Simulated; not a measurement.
# Direct or indirect: RbScS2 (R-3m)

```cif
data_structure
_symmetry_space_group_name_H-M 'P 1'
_symmetry_Int_Tables_number 1
_cell_length_a 7.8691
_cell_length_b 7.8691
_cell_length_c 7.8691
_cell_angle_alpha 28.169
_cell_angle_beta 28.169
_cell_angle_gamma 28.169
_cell_volume 95.93
loop_
_atom_site_label
_atom_site_type_symbol
_atom_site_fract_x
_atom_site_fract_y
_atom_site_fract_z
_atom_site_occupancy
Rb1 Rb 0.00000 0.00000 0.00000 1
Sc1 Sc 0.50000 0.50000 0.50000 1
S1 S 0.77189 0.77189 0.77189 1
S2 S 0.22811 0.22811 0.22811 1
```

Method: PBE, independent particles, without spin-orbit coupling, line width 0.15 eV (Gaussian). The band structure gives a fundamental gap of 1.73 eV. The spectrum of vertical transitions near the edge:

| E (eV) | Im ε, E ∥ xy | Im ε, E ∥ z |
| --- | --- | --- |
| 1.26 | 0.00 | 0.00 |
| 1.38 | 0.00 | 0.00 |
| 1.50 | 0.00 | 0.00 |
| 1.62 | 0.00 | 0.00 |
| 1.74 | 0.00 | 0.00 |
| 1.86 | 0.00 | 0.00 |
| 1.98 | 0.00 | 0.00 |
| 2.10 | 0.00 | 0.00 |
| 2.22 | 0.01 | 0.00 |
| 2.34 | 0.18 | 0.03 |
| 2.46 | 1.22 | 0.28 |
| 2.58 | 3.78 | 1.18 |
| 2.70 | 7.19 | 2.59 |
| 2.82 | 10.15 | 3.70 |
| 2.94 | 11.12 | 4.21 |
| 3.06 | 10.45 | 4.33 |
| 3.18 | 8.82 | 4.17 |
| 3.30 | 6.56 | 3.90 |
| 3.42 | 4.81 | 3.63 |
| 3.54 | 3.90 | 3.50 |
| 3.66 | 3.58 | 3.60 |
| 3.78 | 3.55 | 3.71 |

Q: Is the gap direct or indirect, and about where do vertical transitions set in?

A: Indirect, by the band path, whose least direct gap is 2.48 eV. The curves fit this: they stay near zero above 1.73 eV and rise only from about 2.5 eV, though a forbidden direct transition would look alike. Lines are broadened by 0.15 eV, which spreads the edge, and phonons, which would give weak absorption from the fundamental gap up, are left out.

What the underlying runs cost (PBE, RbScS2, 4 atoms, k-mesh 7×7×7, cutoff 420 eV), all on 4 threads of Intel Xeon Platinum 8488C (Sapphire Rapids), shared host:

| run | dense mesh | wall time |
| --- | --- | --- |
| SCF and bands | – | 1.9 s |
| SCF and optical response | 10×10×10 | 32 s |

[Logs are printed without paths, hosts, clocks, repeated set-up lines and the standing remarks that a program may print on its own settings, such as how far it seeks lower states.]
